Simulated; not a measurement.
# V_O (0) in a 72-atom cell of SiO2 (P3_121)

Aim: the structure, spin and electronic states of V_O in SiO2 (P3_121) with charge 0. The model is a cell of 72 host atoms with 1 O taken out.

Method: plane-wave PAW DFT, PBEsol; relaxation of all atoms of a supercell; PAW set soft_1.

## 1. Starting point

The cell holds 71 atoms: 24 Si and 47 O. Cell: a = 9.897 Å, b = 9.897 Å, c = 10.883 Å, α = 90.0°, β = 90.0°, γ = 120.0°. It derives from SiO2 (space group P3_121). Nearest the centre at fractional (0.294, 0.427, 0.559): Si10 at 1.62 Å, Si29 at 1.62 Å, O9 at 2.63 Å, O15 at 2.64 Å, O33 at 2.64 Å, O34 at 2.65 Å, O14 at 2.67 Å, O4 at 2.67 Å.

As a file:

```xyz
71
Lattice="9.8968 0.0000 0.0000 -4.9484 8.5709 0.0000 0.0000 0.0000 10.8826" Properties=species:S:1:pos:R:3 pbc="T T T"
Si    1.3106    2.2701    0.0000
Si   -1.1636    2.0154    3.6275
Si    2.3271    0.0000    1.8138
O     0.3011    1.7677    4.2735
O     0.7928    3.6623    0.6460
O    -1.0939    3.1409    2.4598
O     1.3803    1.1446    1.1678
O     3.2670    0.6231    2.9815
O     2.7753    2.5178    4.7953
Si    1.3106    2.2701    5.4413
Si   -1.1636    2.0154    9.0688
Si    2.3271    0.0000    7.2551
O     0.3011    1.7677    9.7148
O    -1.0939    3.1409    7.9011
O     1.3803    1.1446    6.6091
O     3.2670    0.6231    8.4228
O     2.7753    2.5178   10.2366
Si   -1.1636    6.5555    0.0000
Si   -3.6378    6.3008    3.6275
Si   -0.1471    4.2855    1.8138
O    -2.1731    6.0531    4.2735
O    -1.6814    7.9478    0.6460
O    -3.5681    7.4263    2.4598
O    -1.0939    5.4300    1.1678
O     0.7928    4.9086    2.9815
O     0.3011    6.8032    4.7953
Si   -1.1636    6.5555    5.4413
Si   -3.6378    6.3008    9.0688
Si   -0.1471    4.2855    7.2551
O    -2.1731    6.0531    9.7148
O    -1.6814    7.9478    6.0873
O    -3.5681    7.4263    7.9011
O    -1.0939    5.4300    6.6091
O     0.7928    4.9086    8.4228
O     0.3011    6.8032   10.2366
Si    6.2591    2.2701    0.0000
Si    3.7848    2.0154    3.6275
Si    7.2756    0.0000    1.8138
O     5.2495    1.7677    4.2735
O     5.7412    3.6623    0.6460
O     3.8545    3.1409    2.4598
O     6.3287    1.1446    1.1678
O     8.2155    0.6231    2.9815
O     7.7237    2.5178    4.7953
Si    6.2591    2.2701    5.4413
Si    3.7848    2.0154    9.0688
Si    7.2756    0.0000    7.2551
O     5.2495    1.7677    9.7148
O     5.7412    3.6623    6.0873
O     3.8545    3.1409    7.9011
O     6.3287    1.1446    6.6091
O     8.2155    0.6231    8.4228
O     7.7237    2.5178   10.2366
Si    3.7848    6.5555    0.0000
Si    1.3106    6.3008    3.6275
Si    4.8013    4.2855    1.8138
O     2.7753    6.0531    4.2735
O     3.2670    7.9478    0.6460
O     1.3803    7.4263    2.4598
O     3.8545    5.4300    1.1678
O     5.7412    4.9086    2.9815
O     5.2495    6.8032    4.7953
Si    3.7848    6.5555    5.4413
Si    1.3106    6.3008    9.0688
Si    4.8013    4.2855    7.2551
O     2.7753    6.0531    9.7148
O     3.2670    7.9478    6.0873
O     1.3803    7.4263    7.9011
O     3.8545    5.4300    6.6091
O     5.7412    4.9086    8.4228
O     5.2495    6.8032   10.2366
```

Screening for the image-charge correction: ε∞ = (2.49, 2.49, 2.52), ε0 = (4.63, 4.63, 4.85), computed on the host (DFPT, PBEsol).

The cell's shortest repeat is 9.9 Å.

## 2. Geometry, PBEsol

Each atom starts 0.04 Å or so off its site in a random direction. Forces are taken at one point at (¼, ¼, ¼).

Contents of q0.relax/input.yaml:

```yaml
crystal:
  lattice:
    - [4.94841373, 0.0, 0.0]
    - [-2.47420687, 4.285452, 0.0]
    - [0.0, 0.0, 5.44132167]
  atoms:
    - { symbol: Si, position: [0.529715, 0.529715, 0.0] }
    - { symbol: Si, position: [0.0, 0.470285, 0.666667] }
    - { symbol: Si, position: [0.470285, 0.0, 0.333333] }
    - { symbol: O, position: [0.267082, 0.412487, 0.785389] }
    - { symbol: O, position: [0.587513, 0.854595, 0.118722] }
    - { symbol: O, position: [0.145405, 0.732918, 0.452055] }
    - { symbol: O, position: [0.412487, 0.267082, 0.214611] }
    - { symbol: O, position: [0.732918, 0.145405, 0.547945] }
    - { symbol: O, position: [0.854595, 0.587513, 0.881278] }
  supercell: [2, 2, 2]
  defects: [{ vacancy: 13 }]
basis:
  ecutwfc: 420
  xc_grid: 2
hamiltonian:
  xc: pbesol
  pseudopotentials: { kind: paw, paw: { folder: soft_1 }, xc_functional: pbe }
kpoints:
  mp_grid: { grid: [1, 1, 1], shift: [0.25, 0.25, 0.25] }
scf:
  occupations: { method: fixed }
  max_iter: 80
output:
  forces: true
  charged_corrections:
    epsilon: [2.49, 2.49, 2.52]
    static_epsilon: [4.63, 4.63, 4.85]
    defect_position: [0.293757, 0.427297, 0.559361]
relax:
  f_tol: 0.015
  max_steps: 60
  random_displacement: { amplitude: 0.04, seed: 1791 }
checkpoint:
  write: "../q0.relax.run"
  compress: false
  write_wavefunctions: true
  write_every: 100000
```

Run with:

```bash
$ dft run input.yaml --threads 32 --pin off --max-ram 84787MiB --backend cuda --events-out ev --progress --plain --runs-dir out --max-vram 78GiB
```

Numbers of over 12 decimals in the logs are rounded to 6 here.

Log:

```text
[... repeated set-up lines and file paths are left out, and long positions are rounded to six places ...]
Engine: dft, aarch64-unknown-linux-gnu
Pseudopotentials: kind: paw
Pseudopotential: Si, paw, valence charge 4, recommended cutoff 420 eV (normal), soft_1/Si.paw
Pseudopotential: O, paw, valence charge 6, recommended cutoff 420 eV (normal), soft_1/O.paw
Functional definition: PBEsol
  exchange = pbesol_x
  correlation = pbesol_c
[...]
Crystal: 71 atoms, lattice volume = 923.118 Å³
Basis set: ecut = 420 eV, 18049 PW (Γ), exchange–correlation on 144×144×150 points (8 copies of the dense FFT grid, shifted against one another)
Bands: 260, of which v1, the nominal top of the filled ones, is band 189 counted from 1 (188 counted from 0)
Symmetry: 1 space group operations
k-points: 1
Non-local potential: Si, projectors of the file, l = 0: 2, l = 1: 2, l = 2: 1
Non-local potential: O, projectors of the file, l = 0: 2, l = 1: 2, l = 2: 1
PAW form: soft (Blöchl's): semilocal exchange-correlation on the pseudo side does not see the compensation charge
PAW frozen core: Si, regenerated for the run's functional, and the local potential with it (the file was generated under x = pbe(κ = 0.804, μ = 0.219515), c = pbe(β = 0.066725))
PAW frozen core: O, regenerated for the run's functional, and the local potential with it (the file was generated under x = pbe(κ = 0.804, μ = 0.219515), c = pbe(β = 0.066725))
PAW one-centre angular grid: Si, 110 points (default); XC on 64 Gauss nodes
PAW one-centre angular grid: O, 110 points (default); XC on 64 Gauss nodes
Initial density: superposition of atomic densities (chi_scale 0.1, normalization cell, long waves kept (reshape's long-wave potential 0.19 eV rms))
Initial wavefunctions: pseudopotential atomic-orbital guess
[...]
Functional: x = pbesol(κ = 0.804, μ = 0.123457), c = pbesol(β = 0.046)
SCF iter   1: F=—  HF=-41386.164159 eV  |Δ(HF+E_count)|=         —  Δρ=1.21e-1  dr2=1.22e2  Hψ=854
preconditioner: auto → Resta (q_TF=auto, 2.351 Å⁻¹)  ε∞=2.8  [insulator: Δε(μ)=3.634 eV  Ē_g=17.729 eV  n_scr=212 (ndim 8)  ℏωp=23.8 eV  f_vac=0.006  ε∞_Penn≈2.8]
SCF iter   2: F=—  HF=-41353.180608 eV  |Δ(HF+E_count)|=    3.30e1  Δρ=4.24e-2  dr2=7.09e0  Hψ=609
[...]
SCF iter   9: F=-41352.263847 eV  HF=-41352.263845 eV  |Δ(HF+E_count)|=   6.96e-6  Δρ=8.36e-6  dr2=5.71e-7  Hψ=1020
SCF 1 converged in 9 iterations: F = -41352.263847 eV  dr2 = 5.71e-7
  greatest PAW one-centre occupation: 0.864 electrons in one spin orbital (limit 2), on the O atom at site 33 (counted from 0), in its partial waves of l = 0
relax step   1: F+E_penalty+E_count = -41352.26384674 eV  Δ(F+E_penalty+E_count) = +0.000e0 eV  max|allowed force component| = 3.836e0 eV/Å  Δτ_max = 0.0000 Å  (9 SCF iters, dr2 threshold 5.63e-6 eV, accepted)
[... the SCF cycles and remarks between the steps are left out from here to the last step ...]
relax step   2: F+E_penalty+E_count = -41354.12757628 eV  Δ(F+E_penalty+E_count) = -1.864e0 eV  max|allowed force component| = 2.387e0 eV/Å  Δτ_max = 0.1974 Å  (6 SCF iters, dr2 threshold 1.00e-4 eV, accepted)
relax step   3: F+E_penalty+E_count = -41355.11446805 eV  Δ(F+E_penalty+E_count) = -9.869e-1 eV  max|allowed force component| = 1.071e0 eV/Å  Δτ_max = 0.1972 Å  (6 SCF iters, dr2 threshold 1.00e-4 eV, accepted)
relax step   4: F+E_penalty+E_count = -41355.35554264 eV  Δ(F+E_penalty+E_count) = -2.411e-1 eV  max|allowed force component| = 3.404e-1 eV/Å  Δτ_max = 0.2000 Å  (6 SCF iters, dr2 threshold 1.00e-4 eV, accepted)
relax step   5: F+E_penalty+E_count = -41355.39793432 eV  Δ(F+E_penalty+E_count) = -4.239e-2 eV  max|allowed force component| = 1.018e-1 eV/Å  Δτ_max = 0.1188 Å  (6 SCF iters, dr2 threshold 1.17e-5 eV, accepted)
relax step   6: F+E_penalty+E_count = -41355.40386996 eV  Δ(F+E_penalty+E_count) = -5.936e-3 eV  max|allowed force component| = 1.359e-1 eV/Å  Δτ_max = 0.0306 Å  (7 SCF iters, dr2 threshold 9.28e-7 eV, accepted)
relax step   7: F+E_penalty+E_count = -41355.40475375 eV  Δ(F+E_penalty+E_count) = -8.838e-4 eV  max|allowed force component| = 1.552e-2 eV/Å  Δτ_max = 0.0074 Å  (5 SCF iters, dr2 threshold 1.65e-6 eV, accepted)
[...]
SCF iter   1: F=—  HF=-41355.403796 eV  |Δ(HF+E_count)|=         —  Δρ=1.75e-4  dr2=1.91e-4  Hψ=517
[...]
SCF iter   2: F=—  HF=-41355.403737 eV  |Δ(HF+E_count)|=   5.93e-5  Δρ=9.52e-5  dr2=5.79e-5  Hψ=410
SCF iter   3: F=—  HF=-41355.404807 eV  |Δ(HF+E_count)|=   1.07e-3  Δρ=2.63e-5  dr2=4.08e-6  Hψ=353
SCF iter   4: F=—  HF=-41355.404806 eV  |Δ(HF+E_count)|=   9.28e-7  Δρ=8.18e-6  dr2=3.17e-7  Hψ=374
SCF iter   5: F=-41355.404806 eV  HF=-41355.404806 eV  |Δ(HF+E_count)|=   1.02e-7  Δρ=2.14e-6  dr2=4.08e-8  Hψ=797
SCF 8 converged in 5 iterations: F = -41355.404806 eV  dr2 = 4.08e-8
relax step   8: F+E_penalty+E_count = -41355.40480589 eV  Δ(F+E_penalty+E_count) = -5.214e-5 eV  max|allowed force component| = 2.000e-3 eV/Å  Δτ_max = 0.0023 Å  (5 SCF iters, accepted)
[...]
NSCF: frozen V_eff on 1 k-points
the band table was solved once a step of the walk had ended and its energy, with any forces and stress, was formed, with the checks that follow a solve (1830 applications of the Hamiltonian). They found nothing against the state; [...]
SCF converged after 5 iterations
Free energy (F): -41355.404806 eV
Harris-Foulkes:  -41355.404806 eV  (|F-HF|=7.55e-9)
Internal energy: -41355.404806 eV  (E = F + TS)
E sigma→0 (E₀):  -41355.404806 eV
Fermi energy:    2.637937 eV
--- Per-component energies (eV) ---
  E_band       = -1722.158266
  E_kinetic    = 9115.396835
  E_local      = -23314.927334  (includes V_loc(G=0)·N_el)
  E_nonlocal   = 3006.734434
  E_hartree    = 8525.508583
  E_xc         = -4686.333145
  E_vxc        = -5439.111601  (∫ρ·V_xc dr)
  E_paw        = -19376.875414  (= ΣΔE_a)
  E_vpaw       = -2141.309600  (= ΣTr[D̂ρ^β])
  E_aug_tail   = 0.039243  (compensation charges beyond the density's cutoff)
  E_ewald      = -14627.363996
  E_core_change = 2.415989  (= ΣΔE_core)
  E_smearing   = -0.000000  (= −TS)
  E_closure    = 0.000000  (closes the sum)
  Σ components = -41355.404806   (vs F -41355.404806, Δ=0.00e0)
--- Forces (eV/Å), atoms counted from 1 ---
  atom   1  Si    -0.00035150    -0.00008034     0.00059053
  atom   2  Si    -0.00023087    -0.00016217     0.00079968
  [... 1 atom left out ...]
  atom   4  O     -0.00095771    -0.00030892    -0.00013596
  [... 2 atoms left out ...]
  [... 65 more lines of this table ...]
  max |Σ_I F_I| component: 2.53e-5 eV/Å
--- Band table (eV) ---
  k-point 0: bands = ["-16.8932", "-16.7441", "-16.7335", "-16.6743", "-16.5854", "-16.5456", "-16.4703", "-16.4193", "-16.2926", [... rest cut ...]
--- Relaxed structure (8 steps of the walk, 8 accepted, 0 SCFs on fresh bases) ---
  F+E_penalty+E_count = -41355.40480589 eV   max|allowed force component| = 2.000e-3 eV/Å
  atoms:
    - { symbol: Si, position: [0.261903, 0.260265, 0.000174] }
    - { symbol: Si, position: [-0.002907, 0.239244, 0.337009] }
    [... 1 atom left out ...]
    - { symbol: O, position: [0.127235, 0.221447, 0.413151] }
    [... 2 atoms left out ...]
  [... 65 more lines of this table ...]
```

The job ended after 4.1 s (1 × NVIDIA GB200 with 32 threads of Arm Neoverse V2, shared host; peak memory 1.4 GiB).

The steps of the relaxation:

```
step  energy less that of the first step (eV)  largest force component (eV/Å)
   1                                   0.0000                          3.8357
   2                                  -1.8637                          2.3873
   3                                  -2.8506                          1.0712
   4                                  -3.0917                          0.3404
   5                                  -3.1341                          0.1018
   6                                  -3.1400                          0.1359
   7                                  -3.1409                          0.0155
   8                                  -3.1410                          0.0020
```

The atoms that moved most (Å, from the sites as typed, ahead of the random displacement, the mean shift of all atoms taken out):

```
atom      dx      dy      dz  length
 O33   0.344  -0.292  -0.335   0.563
Si29   0.268  -0.263  -0.178   0.416
 O31   0.055  -0.250   0.171   0.308
  O4  -0.138   0.133   0.223   0.295
  O9  -0.174   0.224   0.002   0.283
 O34   0.178  -0.113  -0.170   0.271
 O39  -0.215   0.020   0.134   0.254
Si10  -0.080   0.130   0.190   0.244
```

The largest force component ends at 0.0020 eV/Å, within the tolerance of 0.015 eV/Å. The energy fell by 3.14 eV, counted from the randomly displaced start.

Neighbours of the ideal centre at the end:

```
atom  distance (Å)
Si29         1.248
Si10         1.414
 O33         2.140
  O9         2.407
 O34         2.449
  O4         2.458
 O14         2.554
 O15         2.707
```

Among the atoms that came to bonding distance: Si10–Si29 2.44 Å (from 3.08).

## 3. A series in k-points

Contents of q0.kg/input.yaml:

```yaml
crystal:
  checkpoint: "../q0.relax.run"
  host: checkpoint
basis:
  ecutwfc: 420
  xc_grid: 2
hamiltonian:
  xc: pbesol
  pseudopotentials: { kind: paw, paw: { folder: soft_1 }, xc_functional: pbe }
kpoints:
  mp_grid: { grid: [1, 1, 1] }
scf:
  occupations: { method: fixed }
  max_iter: 80
output:
  forces: true
  charged_corrections:
    epsilon: [2.49, 2.49, 2.52]
    static_epsilon: [4.63, 4.63, 4.85]
    defect_position: [0.293757, 0.427297, 0.559361]
  eigenvalues: true
checkpoint:
  read: "../q0.relax.run"
  write: "../q0.kg.run"
  compress: false
  write_wavefunctions: false
  write_every: 100000
```

Single points on the same structure, on 1 × NVIDIA GB200 with 32 threads of Arm Neoverse V2, shared host:

```
                     setting  threads  energy less the last (eV)  largest force (eV/Å)  SCF cycles   time  peak memory (GiB)
         1x1x1 Gamma-centred       32                     0.0000                 0.043           6  1.3 s               0.93
1x1x1 shifted 0.25 0.25 0.25       32                    -0.0099                 0.002           2  1.1 s                1.3
         2x2x2 Gamma-centred       32                     0.0013                 0.009           4  2.5 s                1.1
   2x2x2 shifted 0.5 0.5 0.5       32                     0.0004                 0.009           4  1.5 s                1.2
         3x3x3 Gamma-centred       32                    -0.0001                 0.009           4  3.1 s                1.2
   4x4x4 shifted 0.5 0.5 0.5       32                     0.0000                 0.009           4  5.7 s                1.5
```

## 4. What came out

- charge: 0
- total moment: none, the run has no spin polarisation
- energy gained in the first finished relaxation of this state as set up: 3.14 eV, from the randomly displaced start
- largest displacement from the ideal sites: 0.56 Å
- atoms nearest to the centre: Si 1.25, Si 1.41, O 2.14, O 2.41, O 2.45, O 2.46 Å

What this shows: At charge 0 the cell relaxes by 3.14 eV from its start (a figure that depends in part on that start) in its first finished relaxation; after the last one (PBEsol) atoms stand up to 0.56 Å from the ideal sites. The energy fell by 3.141 eV from the randomly displaced start; against the sites as typed, O33 ends farthest off, by 0.56 Å, once the mean shift is taken out. The character of the states at the filling edge was not obtained, because no run with that analysis finished for this charge. Limits: one k-point off the zone centre stands for the whole zone; PBEsol makes the gap too small and tends to spread out bound carriers.

[Logs are printed without paths, hosts, clocks, repeated set-up lines and the standing remarks that a program may print on its own settings, such as how far it seeks lower states.]

[Hosts, paths, dates, database ids (printed as entryN), source tags and the programs' standing remarks are cut or masked in the printed files.]

[A defect's name tells the site on which it was built; relaxed atoms can leave that site.]

[For some hosts the program warned that the k-mesh of the response run may be too coarse for force constants and the static dielectric constant; such warnings are not shown here.]
